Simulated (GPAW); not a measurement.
Two runs on AlGaN2 (P-4m2).

It takes space group P-4m2 (No. 115, tetragonal). The conventional cell has a = 3.141 Å, b = 3.141 Å, c = 4.424 Å, α = 90.00°, β = 90.00°, γ = 90.00°. Al has 4 N at 1.89 Å nearest. Nearest to Ga lie 4 N at 1.95 Å. N has 2 Al at 1.89 Å and 2 Ga at 1.95 Å nearest. Farther neighbours and most contacts between anions are not listed.

```xyz
4
Lattice="3.1409 0.0000 0.0000 0.0000 3.1409 0.0000 0.0000 0.0000 4.4238" Properties=species:S:1:pos:R:3 pbc="T T T"
Al    1.5704    1.5704    2.2119
Ga    0.0000    0.0000    0.0000
N     1.5704    0.0000    3.2660
N     0.0000    1.5704    1.1579
```

The cell and positions are those that the Materials Project relaxed with its own functionals (PBE, PBE+U or r2SCAN), kept fixed.

The first (GPAW, G0W0 on LDA, PAW, 4×4×4 mesh, 130 bands, screening to 120 eV, Godby-Needs plasmon pole) moved the gap on the mesh from 2.93 eV to 4.45 eV.

Question: What gap does the second give (GPAW, G0W0 on LDA, PAW, 4×4×4 mesh, 130 bands, screening to 120 eV, full frequency, Hilbert transform)?

4.49 eV, that is +0.04 eV from the first. These two treatments agree here; that need not hold for other pole counts or grids.

These stock PAW sets were not made for GW; the filled d or f shell of Ga lies in the frozen core, which bears on start and correction.

In the G0W0 run levels were corrected at 1 k point alone, so a gap called «on the mesh» is the least over those, and an edge elsewhere would be missed.

Wall times in the study that this comes from, which may hold more runs than are used here (GPAW, LDA, AlGaN2, 4 atoms, cutoff 600 eV), all on 4 MPI ranks of Arm Neoverse V2, shared host:

| run | k-mesh | bands | screening cutoff | frequencies | wall time |
| --- | --- | --- | --- | --- | --- |
| SCF | 8×8×6 | – | – | – | 6.6 s |
| states at fixed density | 4×4×4 | 290 | – | – | 18 s |
| G0W0 | 4×4×4 | 130 | 120 eV | plasmon pole | 30 s |
| G0W0 | 4×4×4 | 130 | 120 eV | full frequency | 63 s |

Each time is that of one step. Some steps read the files of earlier runs, which need not all be listed here.

[Paths, hosts, dates, memory and timing lines, banners, echoed tables and standing remarks are left out of the program output.]

[Logs are printed without paths, hosts, clocks, repeated set-up lines and the standing remarks that a program may print on its own settings, such as how far it seeks lower states.]

[Runs of the session that timed out or met a known fault of the program may be left out.]

[Hosts, paths, dates, database ids (printed as entryN), source tags and the programs' standing remarks are cut or masked in the printed files.]
